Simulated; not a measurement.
## LiF (Fm-3m): relaxation for a chemical potential

A reference phase for chemical potentials: LiF (Fm-3m).

Calculated with an electronic-structure code; plane-wave PAW DFT, r2SCAN; relaxation of a reference phase for chemical potentials; PAW set soft_1.

## Step 1: Set-up

It takes space group Fm-3m (No. 225, cubic). Conventional cell: a = 4.083 Å, b = 4.083 Å, c = 4.083 Å, α = 90.00°, β = 90.00°, γ = 90.00°. Nearest to Li lie 6 F at 2.04 Å. Nearest to F lie 6 Li at 2.04 Å. Farther neighbours and most contacts between anions are not listed.

## Step 2: Reference phase

Cell and atoms are relaxed together, until forces and stress fall under their thresholds.

File r2scan/input.yaml:

```yaml
crystal:
  lattice:
    - [0.0, 2.0417136, 2.0417136]
    - [2.0417136, 0.0, 2.0417136]
    - [2.0417136, 2.0417136, 0.0]
  atoms:
    - { symbol: Li, position: [0.0, 0.0, 0.0] }
    - { symbol: F, position: [0.5, 0.5, 0.5] }
basis:
  ecutwfc: 500
  xc_grid: 2
hamiltonian:
  xc: r2scan
  pseudopotentials: { kind: paw, paw: { folder: soft_1 } }
kpoints:
  mp_grid: { grid: [11, 11, 11] }
scf:
  occupations: { method: fermi_dirac, width: 0.01 }
  max_iter: 150
output:
  forces: true
  stress: true
relax:
  f_tol: 0.01
  max_steps: 60
  cell: {}
checkpoint:
  write: "../r2scan.run"
  compress: false
  write_wavefunctions: false
  write_every: 100000
```

On the command line:

```console
$ dft run input.yaml --threads 4 --pin off --max-ram 7536MiB --backend cpu --events-out ev --progress --plain --runs-dir out
```

Numbers of over 12 decimals in the logs are rounded to 6 here.

Log:

```text
[... repeated set-up lines and file paths are left out, and long positions are rounded to six places ...]
Engine: dft, aarch64-unknown-linux-gnu
Pseudopotentials: kind: paw
Pseudopotential: Li, paw, valence charge 3, recommended cutoff 500 eV (meta_gga), soft_1/Li.paw
Pseudopotential: F, paw, valence charge 7, recommended cutoff 500 eV (meta_gga), soft_1/F.paw
Functional definition: r2SCAN
  parameter k0 = 0.174
  parameter k1 = 0.065
  parameter a1 = 4.9479
  exchange = r2scan_x(k0 = k0, k1 = k1, a1 = a1)
  correlation = r2scan_c
Crystal: 2 atoms, lattice volume = 17.022 Å³
Basis set: ecut = 500 eV, 411 PW (Γ), exchange–correlation on 48×48×48 points (8 copies of the dense FFT grid, shifted against one another)
Bands: 9, of which v1, the nominal top of the filled ones, is band 5 counted from 1 (4 counted from 0)
Symmetry: 48 space group operations
Space group: Fm-3m (ITA 225), of the structure as read, at distance tolerance 2.6e-5 Å
k-points: 56 of 1331
Non-local potential: Li, projectors of the file, l = 0: 3, l = 1: 2, l = 2: 1
Non-local potential: F, projectors of the file, l = 0: 2, l = 1: 2, l = 2: 1
PAW form: soft (Blöchl's): semilocal exchange-correlation on the pseudo side does not see the compensation charge
PAW frozen core: F, regenerated for the run's functional (the file was generated under x = pbe(κ = 0.804, μ = 0.219515), c = pbe(β = 0.066725))
PAW one-centre angular grid: Li, 302 points (default); XC on 295 of its mesh's 2161 points in the sphere
PAW one-centre angular grid: F, 302 points (default); XC on 160 Gauss nodes
Initial density: superposition of atomic densities (chi_scale 0.1, normalization cell, long waves kept (reshape's long-wave potential 0.00 eV rms))
Initial wavefunctions: pseudopotential atomic-orbital guess
Functional: x = r2scan, c = r2scan; τ floored in thin density (d = 2e-4 eV/Å³)
iter 1 solved again at ethr=2.89e-3 eV; its pass at ethr=3.10e-3 eV (dr2=2.89e-1 eV) is discarded
SCF iter   1: F=—  HF=-1017.937598 eV  |F-HF|=—  |Δ(HF+E_count)|=         —  Δρ=5.88e-2  dr2=2.89e-1  dr2_τ=2.13e-2  ethr=2.89e-3  ⟨swp⟩=1.0  Hψ=4134  notcnv=0
preconditioner: auto → none  [insulator: Δε(μ)=8.982 eV  Ē_g=23.312 eV  σ=0.010 eV  W_gap=1.00  n_scr=0 (ndim 8)  ℏωp=25.5 eV  f_vac=0.000  D(μ)=0.00/eV (n_scr^D=0)  ε∞_Penn≈2.2]
SCF iter   2: F=—  HF=-1018.232394 eV  |F-HF|=—  |Δ(HF+E_count)|=   2.95e-1  Δρ=2.86e-2  dr2=6.99e-2  dr2_τ=3.30e-3  ethr=2.89e-3  ⟨swp⟩=2.0  Hψ=728  notcnv=0
SCF iter   3: F=—  HF=-1018.320851 eV  |F-HF|=—  |Δ(HF+E_count)|=   8.85e-2  Δρ=1.34e-2  dr2=1.55e-2  dr2_τ=1.36e-3  ethr=6.99e-4  ⟨swp⟩=3.1  Hψ=1008  notcnv=0
SCF iter   4: F=—  HF=-1018.316241 eV  |F-HF|=—  |Δ(HF+E_count)|=   4.61e-3  Δρ=8.95e-4  dr2=1.17e-4  dr2_τ=2.02e-5  ethr=1.55e-4  ⟨swp⟩=2.3  Hψ=894  notcnv=0
SCF iter   5: F=—  HF=-1018.316322 eV  |F-HF|=—  |Δ(HF+E_count)|=   8.12e-5  Δρ=2.52e-4  dr2=3.73e-6  dr2_τ=8.64e-7  ethr=1.17e-6  ⟨swp⟩=2.0  Hψ=1008  notcnv=0
SCF iter   6: F=—  HF=-1018.316322 eV  |F-HF|=—  |Δ(HF+E_count)|=   9.48e-9  Δρ=5.18e-5  dr2=1.59e-7  dr2_τ=4.14e-8  ethr=3.73e-8  ⟨swp⟩=2.0  Hψ=665  notcnv=0
SCF iter   7: F=-1018.316322 eV  HF=-1018.316322 eV  |F-HF|=2.93e-10  |Δ(HF+E_count)|=   4.25e-8  Δρ=1.77e-6  dr2=3.45e-10  dr2_τ=1.05e-10  ethr=1.00e-9  ⟨swp⟩=3.0  Hψ=1288  notcnv=0
SCF 1 converged in 7 iterations: F = -1018.316322 eV  dr2 = 3.45e-10
  greatest PAW one-centre occupation: 0.999 electrons in one spin orbital (limit 2), on the Li atom at site 0 (counted from 0), in its partial waves of l = 0
relax step   1: F+E_penalty+E_count = -1018.31632243 eV  Δ(F+E_penalty+E_count) = +0.000e0 eV  max|allowed force component| = 1.802e-29 eV/Å  Δτ_max = 0.0000 Å  P = -4.667 GPa  Ω = 17.022 Å³  (7 SCF iters, dr2 threshold 1.00e-7 eV, accepted)
[... the SCF cycles and remarks between the steps are left out from here to the last step ...]
relax step   2: F+E_penalty+E_count = -1018.32612902 eV  Δ(F+E_penalty+E_count) = -9.807e-3 eV  max|allowed force component| = 1.001e-29 eV/Å  Δτ_max = 0.0000 Å  P = -3.333 GPa  Ω = 16.644 Å³  energy of the carried Pulay correction = +3.226e-4 eV  (4 SCF iters, dr2 threshold 2.00e-7 eV, accepted)
relax step   3: F+E_penalty+E_count = -1018.33522536 eV  Δ(F+E_penalty+E_count) = -9.096e-3 eV  max|allowed force component| = 1.531e-29 eV/Å  Δτ_max = 0.0000 Å  P = +0.486 GPa  Ω = 15.768 Å³  energy of the carried Pulay correction = +1.118e-3 eV  (5 SCF iters, dr2 threshold 2.00e-7 eV, accepted)
relax step   4: F+E_penalty+E_count = -1018.33527130 eV  Δ(F+E_penalty+E_count) = -4.594e-5 eV  max|allowed force component| = 3.616e-29 eV/Å  Δτ_max = 0.0000 Å  P = -0.042 GPa  Ω = 15.874 Å³  energy of the carried Pulay correction = +1.018e-3 eV  (4 SCF iters, dr2 threshold 2.00e-7 eV, accepted)
Initial wavefunctions: pseudopotential atomic-orbital guess (no wavefunctions were taken with the density)
iter 1 solved again at ethr=4.35e-8 eV; its pass at ethr=3.10e-3 eV (dr2=4.35e-6 eV) is discarded
SCF iter   1: F=—  HF=-1018.334066 eV  |F-HF|=—  |Δ(HF+E_count)|=         —  Δρ=3.77e-4  dr2=2.28e-6  dr2_τ=7.48e-6  ethr=4.35e-8  ⟨swp⟩=2.1  Hψ=4396  notcnv=0
SCF iter   2: F=—  HF=-1018.334071 eV  |F-HF|=—  |Δ(HF+E_count)|=   4.63e-6  Δρ=1.80e-4  dr2=6.24e-7  dr2_τ=8.82e-7  ethr=2.28e-8  ⟨swp⟩=2.4  Hψ=707  notcnv=0
SCF iter   3: F=—  HF=-1018.334071 eV  |F-HF|=—  |Δ(HF+E_count)|=   6.37e-7  Δρ=6.26e-5  dr2=2.22e-7  dr2_τ=5.18e-8  ethr=6.24e-9  ⟨swp⟩=2.0  Hψ=723  notcnv=0
SCF iter   4: F=—  HF=-1018.334071 eV  |F-HF|=—  |Δ(HF+E_count)|=   3.07e-8  Δρ=4.51e-6  dr2=1.25e-9  dr2_τ=7.11e-10  ethr=2.22e-9  ⟨swp⟩=2.3  Hψ=669  notcnv=0
SCF iter   5: F=—  HF=-1018.334071 eV  |F-HF|=—  |Δ(HF+E_count)|=   1.61e-9  Δρ=1.56e-6  dr2=2.08e-10  dr2_τ=2.29e-11  ethr=1.25e-11  ⟨swp⟩=2.0  Hψ=728  notcnv=0
SCF iter   6: F=-1018.334071 eV  HF=-1018.334071 eV  |F-HF|=6.37e-12  |Δ(HF+E_count)|=  3.14e-11  Δρ=3.10e-7  dr2=8.21e-12  dr2_τ=8.93e-13  ethr=1.00e-12  ⟨swp⟩=3.0  Hψ=1925  notcnv=0
SCF 5 converged in 6 iterations: F = -1018.334071 eV  dr2 = 8.21e-12
relax step   5: F+E_penalty+E_count = -1018.33407142 eV  Δ(F+E_penalty+E_count) = +1.200e-3 eV  max|allowed force component| = 4.273e-29 eV/Å  Δτ_max = 0.0000 Å  P = +0.001 GPa  Ω = 15.874 Å³  stress off target by 6.05e-4 GPa  SCF on the basis re-selected at this cell (its energy is not comparable with the rows above)  (6 SCF iters)
basis re-selected at this cell: Δ(F+E_penalty+E_count) = +1.200e-3 eV, ΔP = +0.042 GPa vs the last step (what re-selecting the basis moved, of the pressure what is left beyond the Pulay correction that the steps carried, after the strain that the cell walked [...]
SCF converged after 6 iterations
Free energy (F): -1018.334071 eV
Harris-Foulkes:  -1018.334071 eV  (|F-HF|=6.37e-12)
Internal energy: -1018.334071 eV  (E = F + TS)
E sigma→0 (E₀):  -1018.334071 eV
Fermi energy:    5.744009 eV
--- Per-component energies (eV) ---
  E_band       = -126.647001
  E_kinetic    = 218.029334
  E_local      = -646.979048  (includes V_loc(G=0)·N_el)
  E_nonlocal   = 67.194769
  E_hartree    = 225.148656
  E_xc         = -86.558376
  E_vxc        = -126.757701  (∫ρ·V_xc dr)
  E_paw        = -232.631052  (= ΣΔE_a)
  E_vpaw       = -97.632068  (= ΣTr[D̂ρ^β])
  E_aug_tail   = 0.000597  (compensation charges beyond the density's cutoff)
  E_vtau       = 9.199729  (kinetic-family band-sum trace: ∫τ·v_τ [+ j·A + Jᵃ·Aᵃ] dr)
  E_ewald      = -562.507560
  E_core_change = -0.031392  (= ΣΔE_core)
  E_smearing   = -0.000000  (= −TS)
  E_closure    = -0.000000  (closes the sum)
  Σ components = -1018.334071   (vs F -1018.334071, Δ=0.00e0)
--- Forces (eV/Å), atoms counted from 1 ---
  atom   1  Li     0.00000000     0.00000000    -0.00000000
  atom   2  F     -0.00000000     0.00000000     0.00000000
  max |Σ_I F_I| component: 8.28e-29 eV/Å
--- Stress (GPa, compression-positive) ---
        0.000605      -0.000000      -0.000000
       -0.000000       0.000605      -0.000000
       -0.000000      -0.000000       0.000605
  P = ⅓ Tr σ = 0.0006 GPa (0.006 kbar)
--- Relaxed structure (4 steps of the walk, 4 accepted, 1 SCFs on fresh bases) ---
  F+E_penalty+E_count = -1018.33407142 eV   max|allowed force component| = 4.273e-29 eV/Å   (the final SCF, on the basis selected at the relaxed cell)
  cell:  # Å, volume = 15.8742 Å³
    - [0, 1.994745, 1.994745]
    - [1.994745, 0, 1.994745]
    - [1.994745, 1.994745, 0]
  atoms:
    - { symbol: Li, position: [0, 0, 0] }
    - { symbol: F, position: [0.500000, 0.500000, 0.500000] }
```

It took 2.3 s on 4 threads of Arm Neoverse V2, shared host; peak memory 0.28 GiB; 6.3 s of CPU time.

Relaxation path:

```tsv
step	energy less that of the first step (eV)	largest force component (eV/Å)	pressure (GPa)	volume (Å³)
1	0.0000	0.0000	-4.67	17.02
2	-0.0098	0.0000	-3.33	16.64
3	-0.0189	0.0000	0.49	15.77
4	-0.0189	0.0000	-0.04	15.87
5*	-0.0177	0.0000	0.00	15.87
```

Relaxation steps marked * repeat the geometry before them on a plane-wave basis chosen anew for their cell, so energy and pressure can jump there.

Forces are held to the 48 operations that the run works with; a distortion that breaks them can't arise in this run.

```tsv
conventional cell, symmetrised	before	after	change
a (Å)	4.083	3.989	-2.3 %
b (Å)	4.083	3.989	-2.3 %
c (Å)	4.083	3.989	-2.3 %
volume (Å³/atom)	8.51	7.94	-6.7 %
```

The relaxed structure:

```xyz
2
Lattice="0.0000 1.9947 1.9947 1.9947 0.0000 1.9947 1.9947 1.9947 0.0000" Properties=species:S:1:pos:R:3 pbc="T T T"
Li    0.0000    0.0000    0.0000
F     1.9947    1.9947    1.9947
```

Numbers from this step:

```yaml
energy_per_atom_on_the_program_s_zero: -509.1670 eV
```

The relaxation ends with a pressure of 0.00 GPa.

## Step 3: Results

| Item | Value |
| --- | --- |
| formation energy from Li (bcc) and F (F2 molecule) | -3.170 eV/atom |
| volume per atom, start and end | 8.51 and 7.94 Å³ |
| cell vectors at the end, lengths | 2.821, 2.821, 2.821 Å |

**Reading.** The cell shrank by 6.7 % in volume. The energy per atom is on the program's own zero and has a meaning only in differences between runs alike.

[Logs are printed without paths, hosts, clocks, repeated set-up lines and the standing remarks that a program may print on its own settings, such as how far it seeks lower states.]

[Elemental Th, Pa, Ac and Ra were run at their measured lattice, without relaxation.]

[Hosts, paths, dates, database ids (printed as entryN), source tags and the programs' standing remarks are cut or masked in the printed files.]
